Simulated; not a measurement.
# Monolayer GdBr: surface electronic structure, part 2 of 4

Wanted: the bands by layer, the work function or ionisation potential, and valence spectra of monolayer GdBr.

DFT, PBEsol+U, plane-wave PAW, default files, scalar-relativistic (the session's first sound run).

So far: The starting structure; The crystal that the slab is cut from; Relaxing the atoms.

In doubt: too few empty bands were carried, so the values of those runs are not to be relied on.

### Step 4. Layer-resolved bands, DOS and potential

The main run: bands along the zone's path, the projected DOS and the planar potential.

The input, input.yaml:

```yaml
crystal:
  lattice:
    - [3.7136286707, 3.0e-10, 0.0]
    - [-1.8568143356, 3.2160967689, 0.0]
    - [0.0, 0.0, 21.685979128]
  atoms:
    - { symbol: Br, position: [0.6666666667, 0.3333333333, 0.6552486163] }
    - { symbol: Gd, position: [0.3333333333, 0.6666666667, 0.5650025549], spin: 7.0 }
    - { symbol: Gd, position: [0.6666666667, 0.3333333333, 0.4349974451], spin: 7.0 }
    - { symbol: Br, position: [0.3333333333, 0.6666666667, 0.3447513837] }
magnetization:
  spin_polarized: true
kpoints:
  mp_grid: { grid: [12, 12, 1] }
scf:
  occupations: { method: fermi_dirac, width: 0.05 }
  n_extra_bands: 8
hamiltonian:
  xc: pbesol
  pseudopotentials: { kind: paw }
  hubbard: [{ species: Gd, l: f, u_eff: 6 }]
output:
  forces: true
  write_potential: true
  volumetric_format: []
  efg: { contact_densities: true }
  dos:
    projected: true
    de: 0.05
    e_range: [-30, 12]
    method: { smearing: { sigma: 0.15, scheme: gaussian } }
  eigenstates:
    kpoints:
      - [0.33333333, 0.33333333, 0.0]
      - [0.31666667, 0.31666667, 0.0]
      - [0.3, 0.3, 0.0]
      - [0.28333333, 0.28333333, 0.0]
      - [0.26666667, 0.26666667, 0.0]
      - [0.25, 0.25, 0.0]
      # [... 40 more points ...]
      - [0.36666667, 0.26666667, 0.0]
      - [0.35, 0.3, 0.0]
    e_range: [-8.0, 4.0]
    unfold:
      supercell_matrix: [[1, 0, 0], [0, 1, 0], [0, 0, 1]]
      layers:
        axis: 3
        edges: [0.161395, 0.422923, 0.577077, 0.577538, 0.838605]
```

The run is started by

```console
dft run input.yaml --threads 4 --pin off --max-ram 8192MiB --backend cpu --events-out ev --progress --plain --runs-dir out
```

Numbers of over 12 decimals in the logs are rounded to 6 here.

The log of the run:

```text
[...]
Gd: output.efg is read without spin–orbit coupling, which moves field gradients at and beside such atoms by some per cent and up to a factor of two; PAW files take it under magnetization.noncollinear and magnetization.spin_orbit
[...]
Crystal: 4 atoms, lattice volume = 259.004 Å³
Basis set: ecut = 420 eV, 5089 PW (Γ), exchange–correlation on 50×50×300 points (8 copies of the dense FFT grid, shifted against one another)
Bands: 33, of which v1, the nominal top of the filled ones, is band 25 counted from 1 (24 counted from 0)
Symmetry: 12 space group operations
[...]
k-points: 19 of 144
[...]
Starting moments: Σ|m| = 14 μB on 2 of 4 sites
[...]
SCF iter   1: F=—  HF=-23931.542332 eV  |F-HF|=—  |Δ(HF+E_count)|=         —  Δρ=2.83e-2 (↑9.83e-3 ↓2.83e-2)  dr2=2.94e0  dr2_m=6.69e-1  M=15.148 μB ∫|m|=15.201 μB  β_m=0.30  ethr=3.10e-3  ⟨swp⟩=8.6  Hψ=6739  notcnv=0
[...]
SCF iter  12: F=-23933.446613 eV  HF=-23933.446613 eV  |F-HF|=6.73e-9  |Δ(HF+E_count)|=   5.31e-7  Δρ=1.48e-6 (↑1.40e-6 ↓1.48e-6)  dr2=1.54e-8  dr2_m=2.57e-9  M=15.638 μB ∫|m|=15.727 μB  ethr=1.40e-10  ⟨swp⟩=9.2  Hψ=10764  notcnv=0
SCF 1 converged in 12 iterations: F = -23933.446613 eV  dr2 = 1.54e-8
[...]
NSCF: frozen V_eff on 48 k-points
SCF converged after 12 iterations
an eigenvalue changed by more than its tolerance at an iteration that met the thresholds in force, so the SCF went on 1 time: the last check found none over its tolerance
Magnetization: 15.6381 μB (32.8191 up, 17.1809 down)
Absolute magnetization: 15.7270 μB (∫|ρ↑−ρ↓|, with the PAW one-centre terms)
[...]
Per-site moments (μB) at R_I (Å): [(-0.011120, 1.197469), (7.286583, 1.197469), (7.286583, 1.197469), (-0.011120, 1.197469)]
Free energy (F): -23933.446613 eV
[...]
Internal energy: -23933.431694 eV  (E = F + TS)
E sigma→0 (E₀):  -23933.439153 eV
Entropy (-TS):   -0.014919 eV (-3.730 meV/atom)
Fermi energy:    1.973366 eV
[...]
--- Forces (eV/Å), atoms counted from 1 ---
  atom   1  Br    -0.00000000    -0.00000000     0.05943603
  atom   2  Gd     0.00000000    -0.00000000     0.04933917
  atom   3  Gd     0.00000000    -0.00000000    -0.04933917
  atom   4  Br     0.00000000     0.00000000    -0.05943603
  max |Σ_I F_I| component: 2.78e-17 eV/Å
--- PAW observables at the nuclei: V_zz in 10²¹ V/m², potentials from the cell's mean, atoms counted from 1 ---
  atom   1  Br V_zz =    +3.592518   η = 0.0000   by run symmetry: allowed
            electrostatic potential = -4901.812722 V   contact ρ = 292713.653865 e/Å³   contact ρ_s (e/Å³): all electrons -0.096824, valence -0.078123
  atom   2  Gd V_zz =    -7.886107   η = 0.0000   by run symmetry: allowed
[...]
atom   3  Gd V_zz =    -7.886107   η = 0.0000   by run symmetry: allowed
[...]
atom   4  Br V_zz =    +3.592518   η = 0.0000   by run symmetry: allowed
[...]
--- Band table (eV; the first three rows and the last of 38) ---
  k-point 0 ↑: bands = [... 21 lower, -6.4631, -6.4614, -6.4580, -3.6783, -3.2654, -1.1391, -1.1391, -1.0895, ... 4 higher]
  k-point 1 ↑: bands = [... 21 lower, -6.4665, -6.4651, -6.4612, -3.5804, -3.1973, -1.4595, -1.3319, -1.1713, ... 4 higher]
  k-point 2 ↑: bands = [... 21 lower, -6.4793, -6.4752, -6.4617, -3.3228, -3.0252, -2.0734, -1.9037, -1.2615, ... 4 higher]
  k-point 18 ↓: bands = [... 21 lower, 4.5588, 4.5588, 4.7034, 4.7034, 4.7560, 4.8097, 4.8097, 4.8144, ... 4 higher]
Occupation matrices written to <dir>
```

The job ended after 18 s (4 threads of Arm Neoverse V2, shared host; peak memory 1.1 GiB).

This step gave:

```yaml
free_energy: -23933.4466 eV
energy_at_zero_smearing: -23933.4392 eV
zero_of_energy: Fermi level
share_of_occupied_states_in_no_projected_shell: 0.0038 of the occupied states in the window
dos_at_the_fermi_level: 1.755 states/eV/cell
```

A(k,E), total, spin up over k along the path and E. Zero: Fermi level.

Values in eV⁻¹, 12 rows by 16 columns, each cell a mean:
```
0.5 1.8 1.3 0.2 0.2 1.1 1.7 1.5 0.5 0.2 0.8 2.7 3.3 3.1 0.7 0.4
0.1 0.1 0.6 1.6 1.6 1.3 0.4 0.8 1.5 1.6 1.5 0.5 0.2 0.1 0.1 0.1
0.0 0.0 0.1 0.1 0.2 0.6 1.6 1.1 0.3 0.2 0.1 0.1 0.1 0.1 0.0 0.0
0.0 0.1 0.1 0.2 1.2 3.6 6.2 4.8 2.8 1.1 0.3 0.2 0.1 0.1 0.1 0.0
0.1 0.1 0.7 3.2 2.7 3.0 0.7 2.0 2.3 2.5 3.2 3.2 3.2 1.7 0.1 0.1
2.6 2.7 3.1 0.8 2.6 0.4 0.1 0.1 1.8 1.2 0.3 0.5 0.6 2.2 3.4 2.6
4.4 4.4 3.7 5.5 1.7 0.2 0.1 0.2 0.6 4.2 4.0 3.2 3.2 3.1 3.4 4.4
3.5 3.2 3.0 1.0 2.2 2.5 1.7 2.1 2.9 1.7 2.7 1.9 0.5 1.0 2.7 3.3
0.2 0.2 0.1 0.1 0.1 0.7 1.5 1.3 0.2 0.1 0.2 1.7 3.1 2.6 0.7 0.2
0.0 0.0 0.0 0.0 0.0 0.0 0.1 0.1 0.0 0.0 0.0 0.1 0.1 0.1 0.1 0.0
0.0 0.0 0.0 0.0 0.0 0.0 0.0 0.0 0.0 0.0 0.0 0.0 0.0 0.0 0.0 0.0
0.0 0.0 0.0 0.0 0.0 0.0 0.0 0.0 0.0 0.0 0.0 0.0 0.0 0.0 0.0 0.0
```
Columns: k along the path (Å⁻¹) from 0 to 2.67; rows upwards: E (eV) from -7.7 to -1.11.

A(k,E), total, spin dn over k along the path and E. Zero: Fermi level.

Ten even steps from '_' (0.0 eV⁻¹) to '@' (10.0 eV⁻¹), each cell a mean:
```
________________::::..______..::::..________________________
____________________..::::::..______________________________
____________________________________________________________
____________________________________________________________
____________________________________________________________
____________________________________________________________
________________..::++%%@@@@++--::__________________________
____________..====--++--..::++----++++==::....______________
__________::==..__--..______..==______..--====++++::________
______..==::____--..__________..==________________==--______
++**%%@@++....==..______________..==..__..--======++##@@**++
--++--....==%%++..______________..==##++==::........__::++--
**::____::==::::==--::::::::::--==----==________________..**
::======--________..::--::----..______::--..________..====--
________________________________________..--======++--..____
______________________________________________..____________
____________________________________________________________
____________________________________________________________
____________________________________________________________
____________________________________________________________
____________________________________________________________
____________________________________________________________
```
Columns: k along the path (Å⁻¹) from 0 to 2.67; rows upwards: E (eV) from -7.7 to -1.11.

A(k,E), top over k along the path and E. Zero: Fermi level.

Ten even steps from '0' (0.0 eV⁻¹) to '9' (9.4 eV⁻¹), each cell a mean:
```
000000000000000000000000000000
000000000000000000000000000000
000000000000000000000000000000
000000000000000000000000000000
000000000000000000000000000000
000000000000000000000000000000
000000000248985320000000000000
000000034453135345532100000000
000002420320001300024455510000
000133003200000130000000143000
556741032000000023001122235755
255334640000000003544333322452
620014433211111233431000000026
454441001122222211023100001344
000000000011011100002433344200
000000000000000000000012210000
000000000000000000000000000000
000000000000000000000000000000
000000000000000000000000000000
000000000000000000000000000000
000000000000000000000000000000
000000000000000000000000000000
```
Columns: k along the path (Å⁻¹) from 0 to 2.67; rows upwards: E (eV) from -7.7 to -1.11.

A(k,E), middle over k along the path and E. Zero: Fermi level.

Ten even steps from '_' (0.00 eV⁻¹) to '@' (3.67 eV⁻¹), each cell a mean:
```
..::**==______..++****==++==****++==....==++**%%@@@@==......
______--++--________::==++==--..________::++==::..__________
__________--====::______________..::==++--__________________
______________..::====--::--======::..______________________
______________________..::..________________________________
____________________________________________________________
____________________..::::::..______________________________
________________........__....____....______________________
____________..____..__________..____________......__________
________....____..______________..________________..________
::::::::..____....________________..________........::::::::
__........::::::__________________..::::::::::::::........__
..________..::::::....________..::::--..__________________..
..........______::::::::::::::::::..__..________________....
__________________..::::....::::__________..______....______
______________________......________________________________
____________________________________________________________
____________________________________________________________
____________________________________________________________
____________________________________________________________
____________________________________________________________
____________________________________________________________
```
Columns: k along the path (Å⁻¹) from 0 to 2.67; rows upwards: E (eV) from -7.7 to -1.11.

Peaks of A(k,E) at the labelled points: for each region the eleven nearest the zero at most, each over 6 % of that point's highest, and the highest may be left out; weight and spread sum the levels within three half widths or 0.3 eV, so near peaks share levels. Peaks of the spectral function:

| point | weight on | E (eV) | A (1/eV) | weight near the peak | rms spread of levels (eV) |
| --- | --- | --- | --- | --- | --- |
| K | total | -4.74 | 15.41 | 6 | 0.11 |
| K | total | -4.36 | 14.27 | 4 | 0.07 |
| K | total | -4.24 | 14.27 | 4 | 0.07 |
| K | top | -4.74 | 7.428 | 2.886 | 0.111 |
| K | top | -4.36 | 6.483 | 1.834 | 0.07 |
| K | top | -4.24 | 6.612 | 1.834 | 0.07 |
| Γ | total | -2.28 | 6.612 | 1 | 0 |
| Γ | total | -1.52 | 6.466 | 1 | 0 |
| Γ | total | -1.2 | 6.406 | 1 | 0 |
| Γ | top | -5.66 | 2.164 | 0.333 | 0 |
| Γ | top | -5.24 | 5.102 | 1.248 | 0.129 |
| Γ | top | -4.98 | 3.013 | 1.248 | 0.129 |
| Γ | top | -3.06 | 20.58 | 3.801 | 0.022 |
| Γ | top | -2.28 | 1.413 | 0.206 | 0 |
| Γ | top | -1.2 | 1.369 | 0.214 | 0 |
| Γ | middle | -2.28 | 3.78 | 0.588 | 0 |
| Γ | middle | -1.52 | 4.326 | 0.678 | 0 |
| Γ | middle | -1.2 | 3.648 | 0.569 | 0 |
| M | total | -3.6 | 19.71 | 4 | 0.033 |
| M | total | -1.36 | 7.411 | 2 | 0.063 |
| M | total | -1.24 | 7.506 | 3 | 0.173 |
| M | top | -3.6 | 9.501 | 1.925 | 0.033 |
| M | top | -1.36 | 1.288 | 0.345 | 0.063 |
| M | top | -1.24 | 1.278 | 0.458 | 0.161 |
| M | middle | -1.36 | 4.809 | 1.304 | 0.063 |
| M | middle | -1.24 | 4.927 | 2.075 | 0.176 |

The DOS has structure finer than the step of the table below, so its rows give means over 1 eV, whole bins alone (the curve runs from -25.4 to -1.38 eV). Peaks (eV: height): total -23.1: 12.2, -20.7: 10.3, -15.9: 10.2, -8.5: 48.7; Gd 4f -8.5: 48.6; Br 4p -5.2: 4.17, -4.5: 7.39, -3.7: 4.12; Gd 5d -15.9: 0.777, -5.3: 0.603, -4.5: 1.05, -3.7: 0.525; Gd 6s -21.0: 0.0632, -16.1: 0.404, -5.1: 0.401, -1.9: 0.359.

* holds the states left over by the projection beside any projected weight of its own. Table of DOS by E, zero at the Fermi level; means over each step; 7 of 8 lines; values in states/eV/cell:

| E (eV) | total | Gd 4f | Br 4p | Gd 5d | Gd 6s | Gd 6p* | Br 4s |
| --- | --- | --- | --- | --- | --- | --- | --- |
| -24 | 0.396 | 0 | 0.00264 | 0.00389 | 0.00221 | 0 | 0.00229 |
| -23 | 5.60 | 4.4e-4 | 0.0245 | 0.0372 | 0.0201 | 0 | 0.0143 |
| -22 | 2.8e-4 | 0 | 0 | 2.3e-6 | 1.0e-6 | 0 | 0 |
| -21 | 5.24 | 3.0e-4 | 0.0355 | 0.0501 | 0.0304 | 0 | 0.0430 |
| -20 | 0.763 | 0 | 0.00315 | 0.00341 | 0.00121 | 0 | 0.00112 |
| -19 | 0 | 0 | 0 | 0 | 0 | 0 | 0 |
| -18 | 0 | 0 | 0 | 0 | 0 | 0 | 0 |
| -17 | 0.00178 | 0 | 0 | 3.8e-5 | 2.3e-4 | 3.0e-5 | 0.00147 |
| -16 | 3.99 | 0.00609 | 0.00705 | 0.274 | 0.172 | 0.0903 | 3.44 |
| -15 | 0.0117 | 0 | 8.5e-6 | 9.7e-4 | 1.1e-4 | 2.8e-4 | 0.0103 |
| -14 | 0 | 0 | 0 | 0 | 0 | 0 | 0 |
| -13 | 0 | 0 | 0 | 0 | 0 | 0 | 0 |
| -12 | 0 | 0 | 0 | 0 | 0 | 0 | 0 |
| -11 | 0 | 0 | 0 | 0 | 0 | 0 | 0 |
| -10 | 0 | 0 | 0 | 0 | 0 | 0 | 0 |
| -9 | 6.50 | 6.48 | 0.00973 | 0.00208 | 6.4e-4 | 0.00135 | 0.00208 |
| -8 | 7.50 | 7.48 | 0.00998 | 0.00227 | 6.5e-4 | 0.00150 | 0.00238 |
| -7 | 0 | 0 | 0 | 0 | 0 | 0 | 0 |
| -6 | 0.490 | 0.00130 | 0.382 | 0.0619 | 0.0373 | 0.00540 | 0.00233 |
| -5 | 5.05 | 0.0163 | 4.03 | 0.574 | 0.316 | 0.0648 | 0.0549 |
| -4 | 5.00 | 0.0178 | 4.21 | 0.566 | 0.105 | 0.0562 | 0.0441 |
| -3 | 1.46 | 0.00776 | 1.28 | 0.158 | 0.00671 | 0.00964 | 0.00102 |
| -2 | 0.592 | 4.0e-4 | 0.165 | 0.176 | 0.214 | 0.0313 | 0.00572 |

Simulated valence spectra by photon energy, shown to 13 eV, since a deeper line would dwarf them at some energies; the 100 % can be that line's tail at the edge; this run's widths, added to any smearing of the DOS itself: Gaussian 0.35 eV, Lorentzian 0.1 eV. Intensity against binding energy, zero at the Fermi level; values in % of the maximum within 13 eV:

| binding energy (eV) | 21.2 eV | 40.8 eV | 1486.7 eV | 5414.7 eV | 9251.7 eV |
| --- | --- | --- | --- | --- | --- |
| -1 | 0.256 | 0.313 | 0.0522 | 0.252 | 0.403 |
| 0 | 6.26 | 8.02 | 1.16 | 6.13 | 9.13 |
| 1 | 19.3 | 24.0 | 3.44 | 19.2 | 30.4 |
| 2 | 5.61 | 6.11 | 0.885 | 5.65 | 10.7 |
| 3 | 18.5 | 18.4 | 2.23 | 11.0 | 16.4 |
| 4 | 57.8 | 57.6 | 7.00 | 35.5 | 54.0 |
| 5 | 62.8 | 62.9 | 7.79 | 40.8 | 64.6 |
| 6 | 4.26 | 4.41 | 0.673 | 2.92 | 4.48 |
| 7 | 0.562 | 0.969 | 0.504 | 0.844 | 1.02 |
| 8 | 0.932 | 9.98 | 10.2 | 10.4 | 7.98 |
| 9 | 0.715 | 8.16 | 8.40 | 8.56 | 6.58 |
| 10 | 0.126 | 0.535 | 0.441 | 0.609 | 0.708 |
| 11 | 0.0798 | 0.258 | 0.169 | 0.360 | 0.575 |
| 12 | - | 0.187 | 0.100 | 0.345 | 0.668 |

Maxima picked by a test of local sharpness, so broad peaks and shoulders can be missing; peaks within 0.45 eV of a curve's cut are left out. Valence peaks, by row:

| photon energy (eV) | binding energy (eV) | height (% of the maximum within 13 eV) | main shell | its share (%) |
| --- | --- | --- | --- | --- |
| 21.2 | 8.5 | 6.936 | Gd 4f | 88.21 |
| 21.2 | 5.15 | 63.02 | Br 4p | 94.29 |
| 21.2 | 4.45 | 100 | Br 4p | 94.42 |
| 21.2 | 3.65 | 61.11 | Br 4p | 94.84 |
| 21.2 | 0.85 | 20.57 | Gd 5d | 72.9 |
| 40.8 | 23.15 | 164.1 | Gd 5p | 99.26 |
| 40.8 | 20.7 | 146.9 | Gd 5p | 98.93 |
| 40.8 | 15.9 | 35.29 | Br 4s | 86.97 |
| 40.8 | 8.5 | 95.47 | Gd 4f | 99.06 |
| 40.8 | 4.45 | 100 | Br 4p | 91.73 |
| 40.8 | 3.65 | 60.71 | Br 4p | 92.73 |
| 40.8 | 0.85 | 25.82 | Gd 5d | 78.23 |
| 1487 | 23.15 | 30.38 | Gd 5p | 99.27 |
| 1487 | 20.7 | 27.24 | Gd 5p | 98.8 |
| 1487 | 15.9 | 17.42 | Br 4s | 95.5 |
| 1487 | 8.5 | 100 | Gd 4f | 99.87 |
| 1487 | 4.45 | 12.29 | Br 4p | 86.88 |
| 1487 | 3.65 | 7.31 | Br 4p | 89.64 |
| 5415 | 23.15 | 409.8 | Gd 5p | 99.59 |
| 5415 | 20.7 | 367 | Gd 5p | 99.25 |
| 5415 | 15.9 | 203.7 | Br 4s | 97.52 |
| 5415 | 8.5 | 100 | Gd 4f | 99.1 |
| 5415 | 4.45 | 64.05 | Br 4p | 83.04 |
| 5415 | 3.65 | 36.47 | Br 4p | 89.51 |
| 5415 | 0.85 | 20.39 | Gd 5d | 70.23 |
| 9252 | 23.15 | 922.6 | Gd 5p | 99.63 |
| 9252 | 20.7 | 826.2 | Gd 5p | 99.28 |
| 9252 | 15.9 | 498.6 | Br 4s | 98.11 |
| 9252 | 8.5 | 74.35 | Gd 4f | 97.68 |
| 9252 | 4.45 | 100 | Br 4p | 78.9 |
| 9252 | 3.65 | 54.38 | Br 4p | 89.05 |
| 9252 | 0.9 | 31.8 | Gd 5d | 58.92 |

(Part 2 of 4 ends here.)

[Logs are printed without paths, hosts, clocks, repeated set-up lines and the standing remarks that a program may print on its own settings, such as how far it seeks lower states.]

[Hosts, paths, dates, database ids (printed as entryN), source tags and the programs' standing remarks are cut or masked in the printed files.]

[Maps of the electrostatic potential energy from the program leave out the sawtooth potential of an applied field or a dipole correction, so their vacuum need not be flat; work functions include it.]
